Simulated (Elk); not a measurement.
# Collinear magnetic orders of CeNiC2 with Elk, part 2 of 2

A self-consistent run ends on one state, which hangs on the start. Several orders of CeNiC2 are started in Elk and their energies compared.

Elk 11.2.3 (patched build); PBE with U = 6.70 eV, J = 0.70 eV on Ce f; all-electron APW+lo, Dirac cores, scalar-relativistic bands.

So far. Step 2 (Start 1: ferro ++): After 25 cycles the largest moment stands at 0.982 μB.

## (3) Run 2 (antiferro q=(0,1/2,1/2) +--+)

Another pattern of signs weighs the neighbour shells otherwise.

This order needs a doubled cell of 8 atoms. Its mesh is chosen so that both cells sample the same points.

elk.in

```
tasks
  0

xctype
  20

reducebf
  0.6

epsengy
  1e-05

maxscl
  100

rgkmax
  7.0

nempty
  8

swidth
  0.003

lmaxi
  3

spinpol
  .true.

sppath
  './'

avec
  7.30014053970 0.00000000000 0.00000000000
  0.00000000000 8.52071299651 11.44959822412
  0.00000000000 0.00000000000 11.44959822412

atoms
  3
  'Ce.in'
  2
  0.0000000000 0.0000000000 0.9933555900   0.000000 0.000000 -0.100000
  0.0000000000 0.5000000000 0.9933555900   0.000000 0.000000 0.100000
  'Ni.in'
  2
  0.5000000000 0.0000000000 0.5989025200   0.000000 0.000000 0.100000
  0.5000000000 0.5000000000 0.5989025200   0.000000 0.000000 -0.100000
  'C.in'
  4
  0.5000000000 0.1526414150 0.1370295300   0.000000 0.000000 0.000000
  0.5000000000 0.6526414150 0.1370295300   0.000000 0.000000 0.000000
  0.5000000000 0.8473585850 0.4423123600   0.000000 0.000000 0.000000
  0.5000000000 0.3473585850 0.4423123600   0.000000 0.000000 0.000000

ngridk
  8 4 8

dft+u
  1 1
  1 3 0.246220 0.025725
```

Started as:

```sh
> OMP_NUM_THREADS=8 elk
```

Numbers of over 12 decimals in the logs are rounded to 6 here.

What it wrote:

```text
Warning(init1): few empty states an atom for a second variation :    8.000000000
 they are its basis, with spin, DFT+U, afieldc (12 by default), in Hartree-Fock and RDMFT; 30 and more for pressures
Warning(linengy): could not find 1 linearisation energies in s.c. loop 1
Warning(linengy): could not find 1 linearisation energies in s.c. loop 2
Warning(linengy): could not find 1 linearisation energies in s.c. loop 3
Warning(linengy): could not find 1 linearisation energies in s.c. loop 4
Warning(linengy): could not find 1 linearisation energies in s.c. loop 5
Warning(linengy): could not find 1 linearisation energies in s.c. loop 6
Warning(linengy): could not find 1 linearisation energies in s.c. loop 7
Warning(linengy): could not find 1 linearisation energies in s.c. loop 8
Warning(linengy): could not find 1 linearisation energies in s.c. loop 9
Warning(linengy): could not find 1 linearisation energies in s.c. loop 10
Warning(linengy): could not find 1 linearisation energies in s.c. loop 11
Warning(linengy): could not find 1 linearisation energies in s.c. loop 12
Warning(linengy): could not find 1 linearisation energies in s.c. loop 13
Warning(linengy): could not find 1 linearisation energies in s.c. loop 14
Warning(linengy): could not find 1 linearisation energies in s.c. loop 15
Warning(linengy): could not find 1 linearisation energies in s.c. loop 16
Warning(linengy): could not find 1 linearisation energies in s.c. loop 17
Warning(linengy): could not find 1 linearisation energies in s.c. loop 18
Warning(linengy): could not find 1 linearisation energies in s.c. loop 19
Warning(linengy): could not find 1 linearisation energies in s.c. loop 20
Warning(linengy): could not find 1 linearisation energies in s.c. loop 21
Warning(linengy): could not find 1 linearisation energies in s.c. loop 22
Warning(gndstate): core states of species 1 leak from the muffin-tin :   0.1349734434E-03
Warning(gndstate): core states of species 2 leak from the muffin-tin :   0.3388845067E-03
Warning(gndstate): core states of species 3 leak from the muffin-tin :   0.3899735197E-03
Warning(gndstate): forces or DFT+U at lmaxo under 8 : 6
  [figures from our tests cut]: type lmaxo 8 and lmaxapw 10

--- INFO.OUT ---
┌─────────────────────────┐
│ Elk code version 11.2.3 │
└─────────────────────────┘

All units are atomic (Hartree, Bohr, etc.)

┌─────────────────────────────────────────────────┐
│ Ground-state run starting from atomic densities │
└─────────────────────────────────────────────────┘

Lattice vectors :
   7.300140540       0.000000000       0.000000000
   0.000000000       8.520712997       11.44959822
   0.000000000       0.000000000       11.44959822

Species : 1 (Ce)
 parameters loaded from : Ce.in
 name : cerium
 nuclear charge    :   -58.00000000
 electronic charge :    58.00000000
 atomic mass :    255415.8431
 muffin-tin radius :    2.800000000
 number of radial points in muffin-tin :   1393
 inner part over the whole radius :   0.9900370278E-02
 number on inner part of muffin-tin    :    996
 approximate nuclear radius :   0.9281611070E-04
 number of mesh points to nuclear radius :    506
 atomic positions (lattice), magnetic fields (Cartesian) :
  1 :   0.00000000  0.00000000  0.00000000    0.00000000  0.00000000 -0.10000000
  2 :   0.00000000  0.50000000  0.00000000    0.00000000  0.00000000  0.10000000

Species : 2 (Ni)
 parameters loaded from : Ni.in
 name : nickel
 nuclear charge    :   -28.00000000
 electronic charge :    28.00000000
 atomic mass :    106991.5231
 muffin-tin radius :    2.369196206
 number of radial points in muffin-tin :    993
 inner part over the whole radius :   0.9982190043E-02
 number on inner part of muffin-tin    :    701
 approximate nuclear radius :   0.7325707712E-04
 number of mesh points to nuclear radius :    335
 atomic positions (lattice), magnetic fields (Cartesian) :
  1 :   0.50000000  0.00000000  0.60554693    0.00000000  0.00000000  0.10000000
  2 :   0.50000000  0.50000000  0.60554693    0.00000000  0.00000000 -0.10000000

Species : 3 (C)
 parameters loaded from : C.in
 name : carbon
 nuclear charge    :   -6.000000000
 electronic charge :    6.000000000
 atomic mass :    21894.16674
 muffin-tin radius :    1.259241296
 number of radial points in muffin-tin :    593
 inner part over the whole radius :   0.9840813855E-02
 number on inner part of muffin-tin    :    401
 approximate nuclear radius :   0.4747601631E-04
 number of mesh points to nuclear radius :    170
 atomic positions (lattice), magnetic fields (Cartesian) :
  1 :   0.50000000  0.15264142  0.14367394    0.00000000  0.00000000  0.00000000
  2 :   0.50000000  0.65264141  0.14367394    0.00000000  0.00000000  0.00000000
  3 :   0.50000000  0.84735859  0.44895677    0.00000000  0.00000000  0.00000000
  4 :   0.50000000  0.34735858  0.44895677    0.00000000  0.00000000  0.00000000

Total number of atoms per unit cell :    8
Total muffin-tin volume :    328.7701203
 ratio of muffin-tin to unit cell volume :   0.4616309679

Spin treatment :
 spin-polarised
 global magnetic field (Cartesian) :    0.000000000       0.000000000       0.000000000
 collinear magnetisation in z-direction

Number of Bravais lattice symmetries :    8
Number of crystal symmetries         :    8
Crystal has no inversion symmetry
Complex Hermitian eigensolver will be used

[...]
Smearing type :    3
 Fermi-Dirac
Smearing width :   0.3000000000E-02
Effective electronic temperature (K) :    947.3250744

Mixing type :    3
 Broyden mixing, J. Phys. A: Math. Gen. 17, L317 (1984)

Kohn-Sham potential initialised from atomic data

┌──────────────────────────────┐
│ Self-consistent loop started │
└──────────────────────────────┘

┌─────────────────┐
│ Loop number : 1 │
└─────────────────┘

Energies :
 Fermi                       :     0.234833
 sum of occupied eigenvalues :     -12752.662071664
 electron kinetic            :      22227.857954616
 core electron kinetic       :      21776.832912430
 Coulomb                     :     -42587.212896034
 Coulomb potential           :     -34327.081285050
 nuclear-nuclear             :     -2182.2107310754
 electron-nuclear            :     -46526.144648807
 Hartree                     :      6121.1424838475
 Madelung                    :     -25423.672253510
 xc potential                :     -653.33282914946
 xc effective B-field        :    -0.32986598768399E-01
 external B-field            :      0.000000
 exchange                    :     -558.43232759267
 correlation                 :     -9.911389
 DFT+U                       :     0.18248042520975E-03
 electron entropic           :    -0.33641255329121E-02
 total energy                :     -20927.701840037
 (external B-field energy excluded from total)

Density of states at Fermi energy :    115.8522766
 (states/Hartree/unit cell)

Estimated indirect band gap :   0.6026056104E-03
 from k-point 67 to k-point 6
Estimated direct band gap   :   0.2825529798E-02
 at k-point 28

Charges :
 core                        :    124.0000000
 valence                     :    72.00000000
 interstitial                :    14.86816747
 muffin-tins (core leakage)
  species : 1 (Ce)
   atom 1                    :    54.19041701     (  0.1898188073E-03)
   atom 2                    :    54.19041701     (  0.1898188073E-03)
  species : 2 (Ni)
   atom 1                    :    27.98742840     (  0.3420193070E-03)
   atom 2                    :    27.98742840     (  0.3420193070E-03)
  species : 3 (C)
   atom 1                    :    4.194035425     (  0.3905613629E-03)
   atom 2                    :    4.194035425     (  0.3905613629E-03)
   atom 3                    :    4.194035425     (  0.3905613629E-03)
   atom 4                    :    4.194035425     (  0.3905613629E-03)
 total in muffin-tins        :    181.1318325
 total calculated charge     :    195.9917301
 total charge                :    196.0000000
 error                       :   0.8269917719E-02

Moments :
 interstitial                :   0.1150065342E-16
 muffin-tins
  species : 1 (Ce)
   atom 1                    :   0.6916018402E-01
   atom 2                    :  -0.6916018402E-01
  species : 2 (Ni)
   atom 1                    :  -0.7632214929
   atom 2                    :   0.7632214929
  species : 3 (C)
   atom 1                    :   0.1886968331E-01
   atom 2                    :  -0.1886968331E-01
   atom 3                    :   0.1886968331E-01
   atom 4                    :  -0.1886968331E-01
 total in muffin-tins        :    0.000000000
 total moment                :   0.1150065342E-16

[... earlier loops left out ...]

┌──────────────────┐
│ Loop number : 22 │
└──────────────────┘

Energies :
 Fermi                       :     0.390990
 sum of occupied eigenvalues :     -12749.869342332
 electron kinetic            :      22264.496533177
 core electron kinetic       :      21784.117740928
 Coulomb                     :     -42619.924580375
 Coulomb potential           :     -34271.778262229
 nuclear-nuclear             :     -2182.2107310754
 electron-nuclear            :     -46647.400792772
 Hartree                     :      6209.6869434725
 Madelung                    :     -25484.035449260
 xc potential                :     -742.52700848177
 xc effective B-field        :    -0.60604800613988E-01
 external B-field            :      0.000000
 exchange                    :     -559.57167652530
 correlation                 :     -9.977974
 DFT+U                       :     0.202319
 electron entropic           :    -0.30029849582158E-02
 total energy                :     -20924.778381869
 (external B-field energy excluded from total)

Density of states at Fermi energy :    104.7730752
 (states/Hartree/unit cell)

Estimated indirect band gap :   0.2336031958E-03
 from k-point 97 to k-point 48
Estimated direct band gap   :   0.5436383903E-02
 at k-point 13

Charges :
 core                        :    124.0000000
 valence                     :    72.00000000
 interstitial                :    14.29360519
 muffin-tins (core leakage)
  species : 1 (Ce)
   atom 1                    :    55.78132426     (  0.1349734434E-03)
   atom 2                    :    55.78132426     (  0.1349734434E-03)
  species : 2 (Ni)
   atom 1                    :    27.68157857     (  0.3388845067E-03)
   atom 2                    :    27.68157857     (  0.3388845067E-03)
  species : 3 (C)
   atom 1                    :    3.695147286     (  0.3899735197E-03)
   atom 2                    :    3.695147286     (  0.3899735197E-03)
   atom 3                    :    3.695147286     (  0.3899735197E-03)
   atom 4                    :    3.695147286     (  0.3899735197E-03)
 total in muffin-tins        :    181.7063948
 total calculated charge     :    195.9940035
 total charge                :    196.0000000
 error                       :   0.5996487985E-02

Moments :
 interstitial                :  -0.9382939328E-17
 muffin-tins
  species : 1 (Ce)
   atom 1                    :   0.9774090595
   atom 2                    :  -0.9774090595
  species : 2 (Ni)
   atom 1                    :   0.9666066091E-02
   atom 2                    :  -0.9666066091E-02
  species : 3 (C)
   atom 1                    :  -0.1065428864E-02
   atom 2                    :   0.1065428864E-02
   atom 3                    :  -0.1065428864E-02
   atom 4                    :   0.1065428864E-02
 total in muffin-tins        :    0.000000000
 total moment                :  -0.9382939328E-17

┌──────────────────────────────┐
│ Self-consistent loop stopped │
└──────────────────────────────┘

Warning : core states of species 1 leak from the muffin-tin :   0.1349734434E-03

Warning : core states of species 2 leak from the muffin-tin :   0.3388845067E-03

Warning : core states of species 3 leak from the muffin-tin :   0.3899735197E-03

Warning : forces or DFT+U at lmaxo under 8 : 6

Wrote STATE.OUT
```

Wall time 22 min (8 threads of Arm Neoverse V1, shared host); peak memory 1.5 GiB.

Spin moment in the muffin-tin sphere by atom:

| atom | spin moment in the muffin-tin sphere (μB) |
| --- | --- |
| Ce1 | 0.977 |
| Ce2 | -0.977 |
| Ni3 | 0.010 |
| Ni4 | -0.010 |
| C5 | -0.001 |
| C6 | 0.001 |
| C7 | -0.001 |
| C8 | 0.001 |

Read from the output:

| Property | Result |
| --- | --- |
| density of states at the Fermi level | 3.850 states/eV/cell |
| moment between the spheres | 0 μB |
| magnetization | 0 μB |
| final state | antiferromagnetic |

The moments seeded on 2 Ni atoms fell under 0.15 μB.

It lies 2.24 meV a seeded atom under the first start, and its largest moment is 0.977 μB against 0.982 μB.

## (4) Start 3: no spin polarisation

A run without seeds gives the energy of the state without moments.

elk.in

```
tasks
  0

xctype
  20

epsengy
  1e-05

maxscl
  100

rgkmax
  7.0

nempty
  8

swidth
  0.003

lmaxi
  3

sppath
  './'

avec
  7.30014053970 0.00000000000 0.00000000000
  0.00000000000 4.26035649826 5.72479911206
  0.00000000000 -4.26035649826 5.72479911206

atoms
  3
  'Ce.in'
  1
  0.0000000000 0.9933555900 0.9933555900   0.000000 0.000000 0.000000
  'Ni.in'
  1
  0.5000000000 0.5989025200 0.5989025200   0.000000 0.000000 0.000000
  'C.in'
  2
  0.5000000000 0.4423123600 0.1370295300   0.000000 0.000000 0.000000
  0.5000000000 0.1370295300 0.4423123600   0.000000 0.000000 0.000000

ngridk
  8 8 8

dft+u
  1 1
  1 3 0.246220 0.025725
```

Started as:

```sh
> OMP_NUM_THREADS=8 elk
```

What it wrote:

```text
Warning(init1): few empty states an atom for a second variation :    8.000000000
 they are its basis, with spin, DFT+U, afieldc (12 by default), in Hartree-Fock and RDMFT; 30 and more for pressures
Warning(linengy): could not find 1 linearisation energies in s.c. loop 1
Warning(linengy): could not find 1 linearisation energies in s.c. loop 2
Warning(linengy): could not find 1 linearisation energies in s.c. loop 3
Warning(linengy): could not find 1 linearisation energies in s.c. loop 4
[...]
atom 2                    :    3.684721845     (  0.3896203456E-03)
 total in muffin-tins        :    90.76321818
 total calculated charge     :    97.99703972
 total charge                :    98.00000000
[...]
┌──────────────────────────────┐
│ Self-consistent loop stopped │
└──────────────────────────────┘

Warning : core states of species 1 leak from the muffin-tin :   0.1153929727E-03

Warning : core states of species 2 leak from the muffin-tin :   0.3381162668E-03

Warning : core states of species 3 leak from the muffin-tin :   0.3896203456E-03

Warning : forces or DFT+U at lmaxo under 8 : 6

Wrote STATE.OUT

[key lines of the parts left out:]
total energy                :     -10462.657134341
```

The job ended after 12 min (8 threads; peak memory 0.51 GiB).

The run stopped without converging, so none of its numbers is a property of the system.

The energy still jumps by eV from cycle to cycle: the cycles are not settling, and other mixing or another start is needed.

After 100 loops the RMS change of the potential stands at 2e-02 Ha, and it does not fall steadily.

## (5) An attempt with other settings

A slip in the input shows what the program catches and what it lets pass.

elk.in

```
tasks
  0

xctype
  20

reducebf
  0.6

epsengy
  1e-05

maxscl
  100

rgkmax
  7.0

nempty
  8

swidth
  0.003

lmaxi
  3

spinpol
  .true.

spinsprl
  .true.

vqlss
  0.5 0.5

sppath
  './'

avec
  7.30014053970 0.00000000000 0.00000000000
  0.00000000000 4.26035649826 5.72479911206
  0.00000000000 -4.26035649826 5.72479911206

atoms
  3
  'Ce.in'
  1
  0.0000000000 0.9933555900 0.9933555900   0.000000 0.000000 -0.100000
  'Ni.in'
  1
  0.5000000000 0.5989025200 0.5989025200   0.000000 0.000000 -0.100000
  'C.in'
  2
  0.5000000000 0.4423123600 0.1370295300   0.000000 0.000000 0.000000
  0.5000000000 0.1370295300 0.4423123600   0.000000 0.000000 0.000000

ngridk
  8 8 8

dft+u
  1 1
  1 3 0.246220 0.025725
```

Started as:

```sh
> OMP_NUM_THREADS=8 elk
```

What it wrote:

```text
Fortran runtime error: End of file

	at <dir>
	at <dir>

┌─────────────────────────────────┐
│ Elk code version 11.2.3 started │
└─────────────────────────────────┘
```

It took 0.07 s on 8 threads; peak memory 0.05 GiB.

The program refused the input before any cycle.

The fault put into the input: a spiral wavevector with two numbers.

vqlss takes three components.

## (6) Ranking

These are free energies at a smearing of 0.0816 eV, so its entropy term is in the differences. They are divided by the number of seeded atoms, so that cells of unlike size compare. Wavevectors q in the names are fractions of the reciprocal vectors of the first run's cell.

Orders:

```
                       start        final state  typed order kept  energy over the lowest (meV a seeded atom)  largest sphere moment (μB)  net moment (μB a primitive cell)  DOS at the Fermi level (states/eV a primitive cell)  mesh matched  CPU time (s)
                    ferro ++      ferromagnetic                no                                       2.242                      0.9823                             1.029                                                1.943           yes          3503
antiferro q=(0,1/2,1/2) +--+  antiferromagnetic                no                                           0                      0.9774                                 0                                                1.925           yes          9154
```

## (7) Summary of results

```yaml
lowest_state_found: antiferromagnetic (typed antiferro q=(0,1/2,1/2) +--+)
largest_site_moment: 0.977 μB
next_state: ferromagnetic, 2.24 meV a seeded atom higher
```

The lowest state found is antiferromagnetic, reached from the start antiferro q=(0,1/2,1/2) +--+, with moments up to 0.977 μB. The two lowest states lie so close that the mesh, the functional or spin–orbit coupling could swap them. The divisor counts seeded atoms that end without a moment (2 of 4 in the lowest run); counted by the atoms that keep one, the energies are 2 times larger. 1 start gave no converged result and is missing from the ranking; the run without spin is the one. Only 3 starts are shown; other collinear patterns, canted and longer-period orders are not. Open f shells have many stationary orbital fillings, so the state need not be the lowest, and spin-only moments miss the orbital part. A linearisation energy was not found in some loops, which can move the energies.

[Logs and program files are shortened in this print: banners, set-up blocks, solver, clock and traceback lines can be left out without a mark of their own.]

[Logs are printed without paths, hosts, clocks, repeated set-up lines and the standing remarks that a program may print on its own settings, such as how far it seeks lower states.]

[Hosts, paths, dates, database ids (printed as entryN), source tags and the programs' standing remarks are cut or masked in the printed files.]

[Where a cell is said to come from a database of computed structures, the database is the Materials Project.]
